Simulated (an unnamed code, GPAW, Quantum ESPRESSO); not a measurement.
# TiSe2: valence-band photoemission, part 5 of 9

What would valence photoemission of TiSe2 look like, and what sets its shape?

What experiments report for this system:
- Band energy, binding energy of Se 4p-derived band (peak C) at M point, relative to Fermi level: 2 eV (momentum-resolved photoelectron spectroscopy; single crystal grown by chemical vapor transport, cleaved before measurement; 300 K; rounded band position read from photoemission map; kz only approximately at M, based on an assumed inner potential). “Momentum-resolved resonant photoelectron spectroscopic study for 1T-TiSe2: Observation of negative q in the Fano resonance due to inter-atomic interaction in the valence band”, 2024, arxiv:2402.04664.

unnamed code, Quantum ESPRESSO 7.5 and GPAW 26.7.0; DFT, PBE, plane-wave PAW, default files, scalar-relativistic (the session's first sound run).

So far. Step 5 (With PBEsol): Of the bands kept, 4 cross the Fermi level on this path. Step 6 (Quantum ESPRESSO: self-consistent run): The run ends at a pressure of 1.48 GPa, with forces up to 0.068 eV/Å.

## 8. Projected DOS and spectra

Level of this step: DFT, PBE, plane waves, ultrasoft GBRV pseudopotentials, scalar-relativistic (Quantum ESPRESSO).

projwfc.x splits the states by atom and shell, which the spectra need, since each shell has its own cross section.

Input file projwfc.in:

```
&projwfc
  prefix = 'pes'
  outdir = './tmp'
  filpdos = 'pes'
  ngauss = 0
  degauss = 0.00735
  DeltaE = 0.05
  Emin = -22.1
  Emax = 19.9
/
```

Run with:

```sh
> OMP_NUM_THREADS=1 mpirun -n 4 projwfc.x -nk 4 -in projwfc.in > projwfc.out
```

The log of the run:

```text
[banner, memory and clock lines left out]
Program PROJWFC v.7.5 starts

          URL

     ./tmp/pes.save/

     IMPORTANT: XC functional enforced from input :
     Exchange-correlation= PBE
                           (   1   4   3   4   0   0   0)
     Any further DFT definition will be discarded
     Please, verify this is what you really want

     G-vector sticks info

     Check: negative core charge=   -0.000002

     negative rho (up, down):  1.436E-03 0.000E+00

     Gaussian broadening (read from input): ngauss,degauss=   0    0.007350

     Calling projwave ....

  Problem Sizes
  natomwfc =           18
  nbnd     =           22
  nkstot   =          131
  npwx     =         1890
  nkb      =           54

     Atomic states used for projection
     (read from pseudopotential files):

     state #   1: atom   1 (Se ), wfc  1 (l=0 m= 1)
     state #   2: atom   1 (Se ), wfc  2 (l=1 m= 1)
     state #   3: atom   1 (Se ), wfc  2 (l=1 m= 2)
     state #   4: atom   1 (Se ), wfc  2 (l=1 m= 3)
     state #   5: atom   2 (Se ), wfc  1 (l=0 m= 1)
     state #   6: atom   2 (Se ), wfc  2 (l=1 m= 1)
     state #   7: atom   2 (Se ), wfc  2 (l=1 m= 2)
     state #   8: atom   2 (Se ), wfc  2 (l=1 m= 3)
     state #   9: atom   3 (Ti ), wfc  1 (l=0 m= 1)
     state #  10: atom   3 (Ti ), wfc  2 (l=1 m= 1)
     state #  11: atom   3 (Ti ), wfc  2 (l=1 m= 2)
     state #  12: atom   3 (Ti ), wfc  2 (l=1 m= 3)
     state #  13: atom   3 (Ti ), wfc  3 (l=0 m= 1)
     state #  14: atom   3 (Ti ), wfc  4 (l=2 m= 1)
     state #  15: atom   3 (Ti ), wfc  4 (l=2 m= 2)
     state #  16: atom   3 (Ti ), wfc  4 (l=2 m= 3)
     state #  17: atom   3 (Ti ), wfc  4 (l=2 m= 4)
     state #  18: atom   3 (Ti ), wfc  4 (l=2 m= 5)

 k =   0.0000000000  0.0000000000  0.0000000000
==== e(   1) =   -49.70177 eV ====
     psi = 0.982*[#   9]+0.007*[#   2]+0.007*[#   6]+0.002*[#  13]+0.002*[#   1]
          +0.002*[#   5]
    |psi|^2 = 1.000
==== e(   2) =   -25.92987 eV ====
     psi = 0.990*[#  10]+0.003*[#   1]+0.003*[#   5]+0.002*[#   2]+0.002*[#   6]

    |psi|^2 = 0.999
==== e(   3) =   -25.91729 eV ====
     psi = 0.499*[#  11]+0.499*[#  12]
    |psi|^2 = 0.999
==== e(   4) =   -25.91729 eV ====
     psi = 0.499*[#  11]+0.499*[#  12]
    |psi|^2 = 0.999
==== e(   5) =    -6.05542 eV ====
     psi = 0.345*[#   1]+0.345*[#   5]+0.305*[#  13]+0.005*[#   9]
    |psi|^2 = 1.000
==== e(   6) =    -4.62383 eV ====
     psi = 0.493*[#   1]+0.493*[#   5]+0.007*[#  10]+0.002*[#   2]+0.002*[#   6]

    |psi|^2 = 0.997
==== e(   7) =     2.55431 eV ====
     psi = 0.395*[#   2]+0.395*[#   6]+0.088*[#  14]+0.070*[#  13]+0.018*[#   1]
          +0.018*[#   5]+0.011*[#   9]
    |psi|^2 = 0.995
==== e(   8) =     5.58792 eV ====
     psi = 0.177*[#  17]+0.177*[#  18]+0.124*[#   3]+0.124*[#   4]+0.124*[#   7]
          +0.124*[#   8]+0.068*[#  15]+0.068*[#  16]
    |psi|^2 = 0.985
==== e(   9) =     5.58792 eV ====
     psi = 0.177*[#  17]+0.177*[#  18]+0.124*[#   3]+0.124*[#   4]+0.124*[#   7]
          +0.124*[#   8]+0.068*[#  15]+0.068*[#  16]
    |psi|^2 = 0.985
==== e(  10) =     8.08894 eV ====
     psi = 0.493*[#   2]+0.493*[#   6]+0.003*[#  10]+0.002*[#   1]+0.002*[#   5]

    |psi|^2 = 0.993
==== e(  11) =     8.35726 eV ====
     psi = 0.324*[#  15]+0.324*[#  16]+0.155*[#  17]+0.155*[#  18]
    |psi|^2 = 0.962
==== e(  12) =     8.35726 eV ====
     psi = 0.324*[#  15]+0.324*[#  16]+0.155*[#  17]+0.155*[#  18]
    |psi|^2 = 0.962
==== e(  13) =     8.37969 eV ====
     psi = 0.247*[#   3]+0.247*[#   4]+0.247*[#   7]+0.247*[#   8]+0.001*[#  11]
          +0.001*[#  12]
    |psi|^2 = 0.991
==== e(  14) =     8.37969 eV ====
     psi = 0.247*[#   3]+0.247*[#   4]+0.247*[#   7]+0.247*[#   8]+0.001*[#  11]
          +0.001*[#  12]
    |psi|^2 = 0.991
==== e(  15) =     8.54928 eV ====
     psi = 0.856*[#  14]+0.045*[#   2]+0.045*[#   6]+0.002*[#  13]
    |psi|^2 = 0.950
==== e(  16) =    11.22411 eV ====
     psi = 0.151*[#  17]+0.151*[#  18]+0.125*[#   3]+0.125*[#   4]+0.125*[#   7]
          +0.125*[#   8]+0.089*[#  15]+0.089*[#  16]
    |psi|^2 = 0.978
[...]
psi = 0.151*[#  17]+0.151*[#  18]+0.125*[#   3]+0.125*[#   4]+0.125*[#   7]
          +0.125*[#   8]+0.089*[#  15]+0.089*[#  16]
[...]
psi = 0.001*[#   1]+0.001*[#   5]+0.001*[#   2]+0.001*[#   6]
[...]
psi = 0.560*[#  13]+0.122*[#   1]+0.122*[#   5]+0.048*[#   2]+0.048*[#   6]
          +0.003*[#  14]
[...]
psi = 0.048*[#  14]
[...]
k =   0.0000000000  0.0000000000  0.0736175883
[...]
psi = 0.981*[#   9]+0.007*[#   2]+0.007*[#   6]+0.002*[#  13]+0.002*[#   1]
          +0.002*[#   5]
[...]
psi = 0.990*[#  10]+0.003*[#   1]+0.003*[#   5]+0.001*[#   2]+0.001*[#   6]

[...]
psi = 0.499*[#  11]+0.499*[#  12]
[...]
psi = 0.499*[#  11]+0.499*[#  12]
[...]
psi = 0.346*[#   1]+0.346*[#   5]+0.299*[#  13]+0.005*[#   9]+0.002*[#   2]
          +0.002*[#   6]
[...]
psi = 0.488*[#   1]+0.488*[#   5]+0.006*[#  10]+0.005*[#   2]+0.005*[#   6]
          +0.004*[#  13]
[...]
+0.023*[#   5]+0.011*[#   9]
[...]
+0.123*[#   8]+0.068*[#  15]+0.068*[#  16]
[...]
+0.123*[#   8]+0.068*[#  15]+0.068*[#  16]
[...]
+0.003*[#  13]+0.002*[#  10]
[...]
+0.107*[#  16]+0.042*[#  17]+0.042*[#  18]
[...]
+0.107*[#  16]+0.042*[#  17]+0.042*[#  18]
[...]
+0.077*[#   4]+0.077*[#   7]+0.077*[#   8]
[...]
+0.077*[#   4]+0.077*[#   7]+0.077*[#   8]
[...]
+0.007*[#   5]+0.001*[#   9]
[...]
+0.125*[#   8]+0.089*[#  15]+0.089*[#  16]
[...]
+0.125*[#   8]+0.089*[#  15]+0.089*[#  16]
[...]
psi = 0.007*[#  13]+0.003*[#   1]+0.003*[#   5]
[...]
+0.001*[#   9]
[...]
psi = 0.041*[#  14]
[...]
k =   0.0000000000  0.0000000000  0.1472351765
[...]
+0.001*[#   5]
[...]
psi = 0.499*[#  11]+0.499*[#  12]
[...]
psi = 0.499*[#  11]+0.499*[#  12]
[...]
+0.006*[#   9]
[...]
+0.006*[#  10]
[...]
+0.034*[#   5]+0.010*[#   9]
[...]
psi = 0.497*[#  11]+0.497*[#  12]+0.002*[#  10]
[...]
psi = 0.499*[#  11]+0.499*[#  12]
[...]
+0.032*[#   5]+0.009*[#   9]+0.002*[#  17]+0.002*[#  18]
[...]
+0.014*[#  14]+0.003*[#   1]+0.003*[#   5]+0.002*[#  13]
[...]
+0.011*[#  18]+0.009*[#  13]+0.005*[#   1]+0.005*[#   5]
[...]
+0.013*[#   6]+0.009*[#  13]+0.006*[#   1]+0.006*[#   5]
[...]
+0.013*[#  18]+0.006*[#  13]+0.004*[#   1]+0.004*[#   5]
[...]
+0.006*[#  13]+0.002*[#   2]+0.002*[#   6]+0.002*[#  14]
[...]
+0.003*[#   1]+0.003*[#   5]+0.003*[#  15]+0.003*[#  16]
[...]
+0.002*[#  15]+0.002*[#  16]+0.002*[#  17]+0.002*[#  18]
[...]
k =   0.0000000000  0.0962250449  0.2208527648
[...]
psi = 0.989*[#  10]+0.003*[#   1]+0.003*[#   5]
[...]
psi = 0.497*[#  11]+0.497*[#  12]+0.002*[#  10]
[...]
psi = 0.499*[#  11]+0.499*[#  12]
[...]
+0.033*[#  14]+0.011*[#   1]+0.011*[#   5]+0.008*[#  13]
[...]
+0.008*[#   1]+0.008*[#   5]+0.002*[#   2]+0.002*[#   6]
[...]
k =   0.0000000000  0.0962250449 -0.2944703531
[...]
psi = 0.989*[#  10]+0.003*[#   1]+0.003*[#   5]
[...]
psi = 0.497*[#  11]+0.497*[#  12]+0.002*[#  10]
[...]
psi = 0.002*[#   3]+0.002*[#   4]+0.002*[#   7]+0.002*[#   8]
[...]
k =   0.0000000000  0.1924500897  0.0000000000
[...]
psi = 0.495*[#  11]+0.495*[#  12]+0.003*[#  10]+0.001*[#  13]
[...]
k =   0.0000000000  0.1924500897  0.0736175883
[...]
psi = 0.495*[#  11]+0.495*[#  12]+0.003*[#  10]
[...]
psi = 0.002*[#  13]+0.001*[#  15]+0.001*[#  16]
[...]
k =   0.0000000000  0.1924500897  0.1472351765
[...]
psi = 0.498*[#  11]+0.498*[#  12]
[...]
psi = 0.031*[#  14]+0.006*[#  17]+0.006*[#  18]+0.004*[#  13]
[...]
k =   0.0000000000  0.1924500897  0.2208527648
[...]
psi = 0.980*[#   9]+0.007*[#   2]+0.007*[#   6]+0.001*[#   1]
[...]
psi = 0.498*[#  11]+0.498*[#  12]
[...]
k =   0.0000000000  0.1924500897 -0.2944703531
[...]
psi = 0.979*[#   9]+0.007*[#   2]+0.007*[#   6]+0.001*[#   1]
[...]
psi = 0.498*[#  11]+0.498*[#  12]
[...]
k =   0.0000000000  0.2886751346  0.0000000000
[...]
psi = 0.498*[#  11]+0.498*[#  12]
[...]
psi = 0.020*[#  14]+0.003*[#  17]+0.003*[#  18]
[...]
k =   0.0000000000  0.2886751346  0.0736175883
[...]
psi = 0.498*[#  11]+0.498*[#  12]
[...]
k =   0.0000000000  0.2886751346  0.1472351765
[...]
psi = 0.498*[#  11]+0.498*[#  12]
[...]
k =   0.0000000000  0.2886751346  0.2208527648
[...]
psi = 0.498*[#  11]+0.498*[#  12]
[...]
k =   0.0000000000  0.2886751346 -0.2944703531
[...]
psi = 0.498*[#  11]+0.498*[#  12]
[...]
k =   0.0000000000  0.3849001794  0.0000000000
[...]
k =   0.0000000000  0.3849001794  0.0736175883
[...]
psi = 0.205*[#   3]+0.205*[#   4]+0.205*
[... cut ...]
]+0.009*[#   4]
[...]
k =  -0.0833333333  0.3367876570 -0.1472351765
[...]
psi = 0.495*[#  11]+0.495*[#  12]+0.004*[#  10]
[...]
+0.002*[#  11]+0.002*[#  12]
[...]
+0.031*[#   8]+0.011*[#   1]+0.011*[#   5]
[...]
+0.002*[#   1]+0.002*[#   5]
[...]
+0.004*[#   9]+0.002*[#  17]+0.002*[#  18]
[...]
k =  -0.0833333333  0.3367876570 -0.2208527648
[...]
+0.002*[#   7]+0.002*[#   8]
[...]
+0.001*[#   5]+0.001*[#  13]
[...]
psi = 0.495*[#  11]+0.495*[#  12]+0.004*[#  10]
[...]
+0.002*[#  11]+0.002*[#  12]
[...]
+0.001*[#  10]
[...]
+0.002*[#  12]
[...]
+0.010*[#   6]+0.003*[#   1]+0.003*[#   5]
[...]
+0.009*[#  18]+0.004*[#   9]+0.003*[#  15]+0.003*[#  16]
[...]
+0.003*[#   4]+0.003*[#   7]+0.003*[#   8]
[...]
+0.001*[#  16]
[...]
k =  -0.0833333333  0.4330127019 -0.0736175883
[...]
+0.002*[#   2]+0.002*[#   6]
[...]
+0.002*[#   5]
[...]
+0.001*[#   8]
[...]
+0.001*[#  18]
[...]
+0.001*[#  11]+0.001*[#  12]
[...]
+0.003*[#  12]+0.002*[#  17]+0.002*[#  18]
[...]
+0.026*[#  14]+0.005*[#   1]+0.005*[#   5]+0.002*[#  13]
[...]
+0.011*[#  14]+0.005*[#   1]+0.005*[#   5]+0.002*[#  10]
[...]
+0.002*[#  12]
[...]
+0.020*[#   8]+0.010*[#  13]+0.007*[#   1]+0.007*[#   5]
[...]
+0.006*[#   6]
[...]
+0.008*[#   2]+0.008*[#   6]+0.001*[#   1]+0.001*[#   5]
[...]
==== e(  16) =    11.08680 eV ====
     psi = 0.246*[#  15]+0.246*[#  16]+0.088*[#   3]+0.088*[#   4]+0.088*[#   7]
          +0.088*[#   8]+0.034*[#  17]+0.034*[#  18]+0.015*[#   2]+0.015*[#   6]
          +0.004*[#  13]+0.002*[#   1]+0.002*[#   5]
    |psi|^2 = 0.950
==== e(  17) =    11.57221 eV ====
     psi = 0.188*[#  15]+0.188*[#  16]+0.117*[#   2]+0.117*[#   6]+0.112*[#  17]
          +0.112*[#  18]+0.025*[#   3]+0.025*[#   4]+0.025*[#   7]+0.025*[#   8]
          +0.010*[#   1]+0.010*[#   5]+0.008*[#  14]+0.007*[#  13]
    |psi|^2 = 0.971
==== e(  18) =    14.30683 eV ====
     psi = 0.047*[#  13]+0.014*[#  15]+0.014*[#  16]+0.011*[#   2]+0.011*[#   6]
          +0.007*[#   3]+0.007*[#   4]+0.007*[#   7]+0.007*[#   8]+0.004*[#  14]
          +0.002*[#   1]+0.002*[#   5]+0.001*[#  17]+0.001*[#  18]
    |psi|^2 = 0.137
==== e(  19) =    15.45385 eV ====
     psi = 0.214*[#  13]+0.014*[#  17]+0.014*[#  18]+0.013*[#   2]+0.013*[#   6]
          +0.012*[#   3]+0.012*[#   4]+0.012*[#   7]+0.012*[#   8]+0.007*[#  14]
          +0.006*[#   1]+0.006*[#   5]+0.004*[#  15]+0.004*[#  16]+0.003*[#   9]

    |psi|^2 = 0.348
==== e(  20) =    15.75295 eV ====
     psi = 0.049*[#  13]+0.013*[#  14]+0.005*[#  17]+0.005*[#  18]+0.004*[#   2]
          +0.004*[#   6]+0.004*[#   3]+0.004*[#   4]+0.004*[#   7]+0.004*[#   8]
          +0.002*[#  15]+0.002*[#  16]+0.001*[#   1]+0.001*[#   5]
    |psi|^2 = 0.103
==== e(  21) =    16.91270 eV ====
     psi = 0.117*[#  13]+0.010*[#   3]+0.010*[#   4]+0.010*[#   7]+0.010*[#   8]
          +0.008*[#   2]+0.008*[#   6]+0.004*[#  14]+0.003*[#   1]+0.003*[#   5]
          +0.003*[#  15]+0.003*[#  16]+0.002*[#   9]
    |psi|^2 = 0.192
==== e(  22) =    17.81035 eV ====
     psi = 0.116*[#  13]+0.014*[#   2]+0.014*[#   6]+0.007*[#   3]+0.007*[#   4]
          +0.007*[#   7]+0.007*[#   8]+0.003*[#   1]+0.003*[#   5]+0.003*[#  14]
          +0.003*[#  15]+0.003*[#  16]+0.002*[#   9]
    |psi|^2 = 0.190

 k =  -0.0833333333  0.4330127019 -0.1472351765
==== e(   1) =   -49.69523 eV ====
     psi = 0.982*[#   9]+0.003*[#   3]+0.003*[#   4]+0.003*[#   7]+0.003*[#   8]
          +0.002*[#   2]+0.002*[#   6]
    |psi|^2 = 1.000
```

This step gave:

```
share of occupied states in no projected shell : 0.0117 of the occupied states in the window
DOS at the Fermi level                         : 0.7556 states/eV/cell
```

Maxima picked by a test of local sharpness, so broad peaks and shoulders can be missing; peaks within 0.45 eV of a curve's cut are left out. Valence peaks, by row:

| photon energy (eV) | binding energy (eV) | height (% of the maximum within 13 eV) | main shell | its share (%) |
| --- | --- | --- | --- | --- |
| 21.2 | 4.196 | 54.82 | Se 4p | 85.24 |
| 21.2 | 2.396 | 100 | Se 4p | 66.56 |
| 100 | 12.4 | 27.41 | Se 4s | 80.97 |
| 100 | 4.146 | 30.93 | Ti 3d | 66.72 |
| 100 | 2.346 | 100 | Ti 3d | 86.25 |
| 1487 | 12.45 | 100 | Se 4s | 97.54 |
| 1487 | 4.196 | 67.55 | Se 4p | 91.72 |
| 1487 | 2.396 | 96.02 | Se 4p | 91.9 |
| 2984 | 12.45 | 100 | Se 4s | 98.25 |
| 2984 | 4.196 | 48.51 | Se 4p | 90.62 |
| 2984 | 2.396 | 66.67 | Se 4p | 93.9 |
| 9252 | 12.45 | 100 | Se 4s | 99.02 |
| 9252 | 4.196 | 23.91 | Se 4p | 83.1 |
| 9252 | 2.396 | 31.23 | Se 4p | 90.62 |

Spectra as before, but with a recipe of its own (widths, and in some runs the light), which changes peak heights and what is resolved: Gaussian 0.6 eV, Lorentzian 0.05 eV plus 0.05 times the binding energy, linear light, analyser at 54.7°, Fermi edge at 300 K; some photon energies differ too.

[end of part 5 of 9]

[Logs are printed without paths, hosts, clocks, repeated set-up lines and the standing remarks that a program may print on its own settings, such as how far it seeks lower states.]

[Hosts, paths, dates, database ids (printed as entryN), source tags and the programs' standing remarks are cut or masked in the printed files.]

[Maps of the electrostatic potential energy from the unnamed code leave out the sawtooth potential of an applied field or a dipole correction, so their vacuum need not be flat; work functions include it.]

[Peak lists hold at most the 14 tallest peaks of each spectrum; further lines can be left out.]
